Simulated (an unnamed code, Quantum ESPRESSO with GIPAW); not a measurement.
# From a shielding tensor to span, skew and asymmetry: 17O in Cs2O

A GIPAW calculation (PBEsol, plane-wave PAW, Quantum ESPRESSO with GIPAW in a patched development version; no macroscopic shape term) gives this shielding tensor, in ppm and Cartesian axes, for one O site of Cs2O (atom 3; bound to Cs6; site symmetry -3m):

```
   -552.19        0.00        0.00
      0.00     -552.19        0.00
      0.00        0.00     -585.25
```

The cell is the R-3m form of a database entry, atoms relaxed, static and at 0 K, with no spin-orbit coupling beside its heavy atoms.

**Task.** Find the isotropic shielding, the principal values, span and skew, and the reduced anisotropy and asymmetry.

1. The isotropic value is a third of the trace: (-552.19 − 552.19 − 585.25) / 3 = -563.2 ppm.

2. Line positions depend to first order on the symmetric part alone, (σ + σᵀ)/2, which here differs from the tensor by rounding at most. Less the isotropic value it is

```
     11.02        0.00        0.00
      0.00       11.02        0.00
      0.00        0.00      -22.04
```

3. For this traceless matrix D, let p = tr(D²)/6 = 121.4 and q = det(D)/2 = -1338. With φ = arccos(q / p^(3/2)) / 3 = 60.00°, the eigenvalues are 2√p cos(φ + 120°·m): 11.0, 11.0 and -22.0. So σ11 = -585.2, σ22 = -552.2 and σ33 = -552.2 ppm.

4. Span Ω = σ33 − σ11 = 33.1 ppm. Skew κ = 3(σ_iso − σ22)/Ω = -1.00.

5. In the Haeberlen order, zz is the value farthest from σ_iso (-585.2), yy the nearest (-552.2). The reduced anisotropy is σ_zz − σ_iso = -22.0 ppm and η = (σ_yy − σ_xx)/(σ_zz − σ_iso) = 0.00. η = 0 and κ = ±1 follow from the axis through the site.

6. From the shielding alone, a static powder pattern of a rigid site is 33.1 ppm wide, with its peak 0.0 ppm from the most shielded edge; the quadrupolar coupling of this nucleus reshapes it and can swamp it.

Wall times in the study that this comes from, which may hold more runs than are used here (PBEsol, Cs2O, 3 atoms, k-mesh 10×10×10, cutoff 55 Ry), all on 4 MPI ranks of Arm Neoverse V2, shared host:

| program | run | wall time |
| --- | --- | --- |
| Quantum ESPRESSO | SCF | 2.9 min |
| Quantum ESPRESSO's gipaw.x | NMR shieldings | 20 min |

Each time is that of one step. Some steps read the files of earlier runs, which need not all be listed here.

[Banner, clock, file and message-heading lines were taken out of the pw.x and gipaw.x logs.]

[Logs are printed without paths, hosts, clocks, repeated set-up lines and the standing remarks that a program may print on its own settings, such as how far it seeks lower states.]

[Hosts, paths, dates, database ids (printed as entryN), source tags and the programs' standing remarks are cut or masked in the printed files.]

[This study's Quantum ESPRESSO runs used a patched development version (8.0dev).]
